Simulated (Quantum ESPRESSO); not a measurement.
# CdS (Greenockite): functionals and potentials for phonons, part 4 of 4

How much do the vibrations of CdS (Greenockite) move from one level of theory to another?

Quantum ESPRESSO 7.5; DFT LDA, scalar-relativistic, plane waves, GBRV ultrasoft pseudopotentials.

So far. Step 14 (Linear response at Γ, PBE, GBRV ultrasoft): The acoustic modes at Γ come out as far as 11.7 cm⁻¹ from zero, where they should vanish, a sizeable error of basis and grid; the Born charges miss their sum rule by 0.089 e, too much: mesh or cutoff is short for the field response. Step 15 (Zone-centre analysis, PBE, GBRV ultrasoft): With PBE and GBRV ultrasoft the highest optical mode lies at 283 cm⁻¹, -8.1 % from the first level, in a cell 9.0 % larger.

The database entry behind the starting cell differs from later determinations by our own check (about 0.35 % long), so it need not match the best structure at ambient conditions.

## 16. A frozen mode, PBE, GBRV ultrasoft

Level of this step: DFT PBE, scalar-relativistic, plane waves, GBRV ultrasoft pseudopotentials (Quantum ESPRESSO).

The atoms are moved along one mode, by 0.015 Å at most in any Cartesian component, and the restoring forces give its frequency without the response code: a check of the response kernel of this functional.

File frozen.in:

```
&control
   calculation = 'scf'
   prefix = 'x'
   outdir = './tmp'
   pseudo_dir = './pseudo'
   tprnfor = .true.
/
&system
   ibrav = 4
   celldm(1) = 7.93330331
   celldm(3) = 1.62685052
   nat = 4
   ntyp = 2
   ecutwfc = 40.0
   ecutrho = 240.0
   occupations = 'fixed'
   nbnd = 20
/
&electrons
   conv_thr = 1.0d-11
   mixing_beta = 0.7
   electron_maxstep = 100
/
ATOMIC_SPECIES
 Cd    112.4140  Cd.upf
 S      32.0600  S.upf
ATOMIC_POSITIONS crystal
 Cd     0.333333333   0.666666667  -0.000987018
 Cd     0.666666667   0.333333333   0.499375526
 S      0.333333333   0.666666667   0.378002030
 S      0.666666667   0.333333333   0.873609463
K_POINTS automatic
 6 6 4 0 0 0
```

The run is started by

```sh
OMP_NUM_THREADS=1 mpirun -n 4 pw.x -nk 4 -in frozen.in > frozen.out
```

Log:

```text
[banners, grids, parts of the stress and lines that vanish by symmetry left out]
[banner, memory and clock lines left out]
Program PWSCF v.7.5

     G-vector sticks info

     bravais-lattice index     =            4
     lattice parameter (alat)  =       7.9333  a.u.
     unit-cell volume          =     703.4617 (a.u.)^3
     number of atoms/cell      =            4
     number of atomic types    =            2
     number of electrons       =        36.00
     number of Kohn-Sham states=           20
     kinetic-energy cutoff     =      40.0000  Ry
     charge density cutoff     =     240.0000  Ry
     scf convergence threshold =      1.0E-11
     mixing beta               =       0.7000
     number of iterations used =            8  plain     mixing
     Exchange-correlation=  SLA  PW   PBX  PBC
                           (   1   4   3   4   0   0   0)

     celldm(1)=   7.933303  celldm(2)=   0.000000  celldm(3)=   1.626851
     celldm(4)=   0.000000  celldm(5)=   0.000000  celldm(6)=   0.000000

     crystal axes: (cart. coord. in units of alat)
               a(1) = (   1.000000   0.000000   0.000000 )
               a(2) = (  -0.500000   0.866025   0.000000 )
               a(3) = (   0.000000   0.000000   1.626851 )

     reciprocal axes: (cart. coord. in units 2 pi/alat)
               b(1) = (  1.000000  0.577350 -0.000000 )
               b(2) = (  0.000000  1.154701  0.000000 )
               b(3) = (  0.000000 -0.000000  0.614685 )

     PseudoPot. # 1 for Cd read from file:
     ./pseudo/Cd.upf
     Pseudo is Ultrasoft + core correction, Zval = 12.0
     Using radial grid of  889 points,  6 beta functions with:
                l(1) =   0
                l(2) =   0
                l(3) =   1
                l(4) =   1
                l(5) =   2
                l(6) =   2
     Q(r) pseudized with  6 coefficients,  rinner =    1.000   1.000   1.000
                                                       1.000   1.000

     PseudoPot. # 2 for S  read from file:
     ./pseudo/S.upf
     Pseudo is Ultrasoft + core correction, Zval =  6.0
     Using radial grid of  907 points,  6 beta functions with:
                l(1) =   0
                l(2) =   0
                l(3) =   1
                l(4) =   1
                l(5) =   2
                l(6) =   2
     Q(r) pseudized with  8 coefficients,  rinner =    1.300   1.300   1.300
                                                       1.300   1.300

     atomic species   valence    mass     pseudopotential
     Cd               12.00   112.41400     Cd( 1.00)
     S                 6.00    32.06000     S ( 1.00)

      6 Sym. Ops. (no inversion) found

   Cartesian axes

     site n.     atom                  positions (alat units)
         1        Cd     tau(   1) = (  -0.0000000   0.5773503  -0.0016057  )
         2        Cd     tau(   2) = (   0.5000000   0.2886751   0.8124093  )
         3        S      tau(   3) = (  -0.0000000   0.5773503   0.6149528  )
         4        S      tau(   4) = (   0.5000000   0.2886751   1.4212320  )

     number of k points=    24
                       cart. coord. in units 2pi/alat
        k(    1) = (   0.0000000   0.0000000   0.0000000), wk =   0.0138889
        k(    2) = (   0.0000000   0.0000000   0.1536712), wk =   0.0277778
        k(    3) = (   0.0000000   0.0000000  -0.3073423), wk =   0.0138889
        [... further k-points left out ...]

     Dense  grid:    44217 G-vectors     FFT dimensions: (  40,  40,  64)

     Smooth grid:    24003 G-vectors     FFT dimensions: (  32,  32,  54)

     Check: negative core charge=   -0.000002

     Initial potential from superposition of free atoms

     starting charge      34.9998, renormalised to      36.0000

     negative rho (up, down):  4.448E-02 0.000E+00
     Starting wfcs are   26 randomized atomic wfcs

     per-process dynamical memory:    61.8 Mb

     Self-consistent Calculation

     iteration #  1     ecut=    40.00 Ry     beta= 0.70
     Davidson diagonalization with overlap
     ethr =  1.00E-02,  avg # of iterations =  2.0

     Threshold (ethr) on eigenvalues was too large:
     Diagonalizing with lowered threshold

     Davidson diagonalization with overlap
     ethr =  5.96E-04,  avg # of iterations =  2.0

     negative rho (up, down):  4.277E-02 0.000E+00

     total energy              =    -277.73345133 Ry
     estimated scf accuracy    <       0.22209542 Ry

     iteration #  2     ecut=    40.00 Ry     beta= 0.70
     Davidson diagonalization with overlap
     ethr =  6.17E-04,  avg # of iterations =  2.0

     negative rho (up, down):  4.393E-02 0.000E+00

     total energy              =    -277.81016970 Ry
     estimated scf accuracy    <       0.12487308 Ry

     iteration #  3     ecut=    40.00 Ry     beta= 0.70
     Davidson diagonalization with overlap
     ethr =  3.47E-04,  avg # of iterations =  2.0

     negative rho (up, down):  4.424E-02 0.000E+00

     total energy              =    -277.83230582 Ry
     estimated scf accuracy    <       0.00144829 Ry

     iteration #  4     ecut=    40.00 Ry     beta= 0.70
     Davidson diagonalization with overlap
     ethr =  4.02E-06,  avg # of iterations =  5.8

     negative rho (up, down):  4.425E-02 0.000E+00

     total energy              =    -277.83329964 Ry
     estimated scf accuracy    <       0.00070911 Ry

     iteration #  5     ecut=    40.00 Ry     beta= 0.70
     Davidson diagonalization with overlap
     ethr =  1.97E-06,  avg # of iterations =  2.2

     negative rho (up, down):  4.427E-02 0.000E+00

     total energy              =    -277.83338345 Ry
     estimated scf accuracy    <       0.00010156 Ry

     iteration #  6     ecut=    40.00 Ry     beta= 0.70
     Davidson diagonalization with overlap
     ethr =  2.82E-07,  avg # of iterations =  3.5

     negative rho (up, down):  4.432E-02 0.000E+00

     total energy              =    -277.83340989 Ry
     estimated scf accuracy    <       0.00000731 Ry

     iteration #  7     ecut=    40.00 Ry     beta= 0.70
     Davidson diagonalization with overlap
     ethr =  2.03E-08,  avg # of iterations =  4.4

     negative rho (up, down):  4.433E-02 0.000E+00

     total energy              =    -277.83341594 Ry
     estimated scf accuracy    <       0.00000395 Ry

     iteration #  8     ecut=    40.00 Ry     beta= 0.70
     Davidson diagonalization with overlap
     ethr =  1.10E-08,  avg # of iterations =  2.1

     negative rho (up, down):  4.433E-02 0.000E+00

     total energy              =    -277.83341611 Ry
     estimated scf accuracy    <       0.00000075 Ry

     iteration #  9     ecut=    40.00 Ry     beta= 0.70
     Davidson diagonalization with overlap
     ethr =  2.08E-09,  avg # of iterations =  4.2

     negative rho (up, down):  4.433E-02 0.000E+00

     total energy              =    -277.83341639 Ry
     estimated scf accuracy    <       0.00000003 Ry

     iteration # 10     ecut=    40.00 Ry     beta= 0.70
     Davidson diagonalization with overlap
     ethr =  9.36E-11,  avg # of iterations =  6.8

     negative rho (up, down):  4.433E-02 0.000E+00

     total energy              =    -277.83341644 Ry
     estimated scf accuracy    <          4.3E-09 Ry

     iteration # 11     ecut=    40.00 Ry     beta= 0.70
     Davidson diagonalization with overlap
     ethr =  1.19E-11,  avg # of iterations =  4.0

     negative rho (up, down):  4.433E-02 0.000E+00

     total energy              =    -277.83341644 Ry
     estimated scf accuracy    <          2.1E-10 Ry

     iteration # 12     ecut=    40.00 Ry     beta= 0.70
     Davidson diagonalization with overlap
     ethr =  5.85E-13,  avg # of iterations =  6.0

     negative rho (up, down):  4.433E-02 0.000E+00

     total energy              =    -277.83341644 Ry
     estimated scf accuracy    <          7.3E-11 Ry

     iteration # 13     ecut=    40.00 Ry     beta= 0.70
     Davidson diagonalization with overlap
     ethr =  2.04E-13,  avg # of iterations =  2.2

     negative rho (up, down):  4.433E-02 0.000E+00

     End of self-consistent calculation

          k = 0.0000 0.0000 0.0000 (  2995 PWs)   bands (ev):

    -7.0926  -6.6981  -2.5193  -2.5136  -2.5136  -2.4388  -2.4388  -2.1487
    -2.1487  -2.0686  -2.0686  -1.7617   0.8946   4.3098   4.3098   4.9736
     5.0136   5.0136   6.0934   7.7205

          k = 0.0000 0.0000 0.1537 (  2942 PWs)   bands (ev):

    -7.0338  -6.7539  -2.5054  -2.5054  -2.4748  -2.4525  -2.4525  -2.1345
    -2.1345  -2.0776  -2.0776  -1.9873   1.4449   3.9977   4.4070   4.4070
     4.9045   4.9045   6.9745   7.7859

     [... levels at further k-points left out ...]

     highest occupied, lowest unoccupied level (ev):     5.0136    6.0934

!    total energy              =    -277.83341644 Ry
     estimated scf accuracy    <          1.7E-12 Ry

     The total energy is the sum of the following terms:
     one-electron contribution =     -81.52131913 Ry
     hartree contribution      =      67.06317114 Ry
     xc contribution           =     -95.68018430 Ry
     ewald contribution        =    -167.69508416 Ry

     convergence has been achieved in  13 iterations

     negative rho (up, down):  4.433E-02 0.000E+00

     Forces acting on atoms (cartesian axes, Ry/au):

     atom    1 type  1   force =     0.00000000    0.00000000    0.00151942
     atom    2 type  1   force =     0.00000000    0.00000000   -0.00168203
     atom    3 type  2   force =     0.00000000    0.00000000   -0.00543558
     atom    4 type  2   force =     0.00000000    0.00000000    0.00559819

     Total force =     0.008125     Total SCF correction =     0.000002

     XML data file, charge density, pseudopotentials, collected wavefunctions
```

Elapsed: 12 s, on 4 MPI ranks of Arm Neoverse V1, shared host.

This step gave:

```yaml
gap_on_the_k_mesh: 1.080 eV
frequency_from_the_forces: 283.2 cm⁻¹
frequency_from_linear_response: 283.4 cm⁻¹
```

The forces give 283.2 cm⁻¹ against 283.4 cm⁻¹ from linear response after the sum rule.

## 17. Check by a frozen phonon, PBE, GBRV ultrasoft

The atoms are moved along one mode, by 0.015 Å at most in any Cartesian component, and the restoring forces give its frequency without the response code: a check of the response kernel of this functional.

Edit frozen.in of step 16 so:

```diff
@@ -27,6 +27,6 @@
 ATOMIC_POSITIONS crystal
- Cd     0.333333333   0.666666667  -0.000987018
- Cd     0.666666667   0.333333333   0.499375526
- S      0.333333333   0.666666667   0.378002030
- S      0.666666667   0.333333333   0.873609463
+ Cd     0.334951906   0.662757761  -0.000805746
+ Cd     0.665048094   0.337242239   0.499194254
+ S      0.332001269   0.669885816   0.375805746
+ S      0.667998731   0.330114184   0.875805746
 K_POINTS automatic
```

Log:

```text
[banners, grids, parts of the stress and lines that vanish by symmetry left out]
[banner, memory and clock lines left out]
Program PWSCF v.7.5

[...]
kinetic-energy cutoff     =      40.0000  Ry
     charge density cutoff     =     240.0000  Ry
     scf convergence threshold =      1.0E-11
[...]
Exchange-correlation=  SLA  PW   PBX  PBC
                           (   1   4   3   4   0   0   0)
[...]
2 Sym. Ops. (no inversion) found ( 1 have fractional translation)
[...]
number of k points=    60
[...]
End of self-consistent calculation
[...]
highest occupied, lowest unoccupied level (ev):     5.0161    6.0935
!    total energy              =    -277.83354835 Ry
[...]
convergence has been achieved in  12 iterations
[...]
atom    1 type  1   force =    -0.00044908    0.00041573    0.00006974
     atom    2 type  1   force =     0.00044908   -0.00041573    0.00006974
     atom    3 type  2   force =     0.00009787   -0.00009921   -0.00006974
     atom    4 type  2   force =    -0.00009787    0.00009921   -0.00006974
     Total force =     0.000898     Total SCF correction =     0.000001

     XML data file, charge density, pseudopotentials, collected wavefunctions
```

It took 25 s on 4 MPI ranks; 98 s of CPU time.

Read from the output:

```
gap on the k-mesh              : 1.077 eV
frequency from the forces      : 42.8 cm⁻¹
frequency from linear response : 42.6 cm⁻¹
```

The forces give 42.8 cm⁻¹ against 42.6 cm⁻¹ from linear response after the sum rule.

## 18. The LO-TO splitting (0 0 1)

File dynmat.in:

```
&input
   fildyn = 'g.dyn'
   asr = 'crystal'
   fileig = 'dynmat.eig'
   q(1) = 0.0
   q(2) = 0.0
   q(3) = 1.0
/
```

The run is started by

```sh
dynmat.x -in dynmat.in > dynmat.out
```

Log:

```text
[banners, grids, parts of the stress and lines that vanish by symmetry left out]
[banner, memory and clock lines left out]
Program DYNMAT v.7.5

     Reading Dynamical Matrix from file g.dyn
     ...Force constants read
     ...epsilon and Z* read
     Acoustic Sum Rule: || Z*(ASR) - Z*(orig)|| =    6.446048E-02
     Acoustic Sum Rule: ||dyn(ASR) - dyn(orig)||=    1.867784E-03

     Polarizability (A^3 units)
     multiply by 0.331811 for Clausius-Mossotti correction
        50.452418   -0.000000    0.000000
        -0.000000   50.452418   -0.000000
         0.000000    0.000000   49.439051

     IR activities are in (D/A)^2/amu units

# mode   [cm-1]    [THz]      IR
    1     -0.00   -0.0000    0.0000
    2     -0.00   -0.0000    0.0000
[...]
11    273.60    8.2022    9.8708
   12    283.35    8.4947    0.0000

[end of the log left out, with the tail of the file of modes that dynmat.x writes under the same name]
```

The job ended after 0.47 s (1 thread).

Read from the output:

| Quantity | Value |
| --- | --- |
| highest mode moved by the LO-TO term | 273.6 cm⁻¹ |

Zone-centre frequencies as printed; negative means imaginary. Modes:

```tsv
mode	frequency (cm⁻¹)
1	0
2	0
3	0
4	42.65
5	42.65
6	129.1
7	221
8	221
9	233.4
10	233.4
11	273.6
12	283.4
```

The field moves one mode, from 214 to 274 cm⁻¹; the others stay.

## 19. The ladder

Crystal sum rule. Levels:

```tsv
functional	potentials	ecutwfc (Ry)	k mesh	volume (Å³/atom)	pressure (GPa)	gap (eV)	optical mode 1 (cm⁻¹)	optical mode 2 (cm⁻¹)	optical mode 3 (cm⁻¹)	optical mode 4 (cm⁻¹)	optical mode 5 (cm⁻¹)	optical mode 6 (cm⁻¹)	optical mode 7 (cm⁻¹)	optical mode 8 (cm⁻¹)	optical mode 9 (cm⁻¹)	mean ε∞	CPU time (s)
LDA	GBRV ultrasoft	40	6x6x4	23.92	-0.02	0.984	40.42	40.42	136.9	241.9	248.8	248.8	262.2	262.2	308.3	7.905	1625
PBE	GBRV ultrasoft	40	6x6x4	26.06	0.03	1.081	42.65	42.65	129.1	214.1	221	221	233.4	233.4	283.4	7.041	1752
```

## 20. Outcome

```yaml
space_group_after_relaxation: P6_3mc
volume_per_atom: 23.9 Å³
gap_on_the_k_mesh: 0.984 eV
highest_optical_zone_centre_mode_no_lo_to_term: 308.3 cm⁻¹
lowest_optical_zone_centre_mode: 40.4 cm⁻¹
highest_mode_moved_by_the_lo_to_term_probably_not_converged_in_the_k_mesh: 293.2 cm⁻¹
mean_high_frequency_dielectric_constant_probably_not_converged_in_the_k_mesh: 7.91
largest_born_charge_in_size_third_of_the_trace_probably_not_converged_in_the_k_mesh: 2.21 e
mean_static_dielectric_constant_probably_not_converged_in_the_k_mesh: 11.1
imaginary_optical_modes_at_the_zone_centre_first_level_no_q_mesh_in_this_session: none
highest_listed_optical_mode_lda_with_gbrv_ultrasoft: 308.3 cm⁻¹
highest_listed_optical_mode_pbe_with_gbrv_ultrasoft: 283.4 cm⁻¹
```

What this shows: Counted from their means, the levels span 8.6 % in volume and 8.4 % in the highest listed mode. ε∞ runs from 7.041 to 7.905 over the levels. At the LDA level the optical modes of CdS (Greenockite) at the zone centre (no LO-TO term) run from 40 to 308 cm⁻¹. Along the directions run, the highest mode that the macroscopic field moves lies at 293 cm⁻¹. Lattice motion raises the mean dielectric constant from 7.905 to 11.14. The Born charges miss their sum rule by 0.13 e, a sign that the k mesh or the cutoff is short for the field response. ε∞, the Born charges and what follows from them are probably not converged in the k mesh. Of the 9 optical modes, 4 are Raman active alone, 2 are silent and 3 are both infrared and Raman active. These are harmonic frequencies at zero temperature: anharmonic shifts and linewidths and thermal expansion are left out.

[Host names and launcher messages were left out of these logs when they were recorded.]

[Logs are printed without paths, hosts, clocks, repeated set-up lines and the standing remarks that a program may print on its own settings, such as how far it seeks lower states.]

[Hosts, paths, dates, database ids (printed as entryN), source tags and the programs' standing remarks are cut or masked in the printed files.]
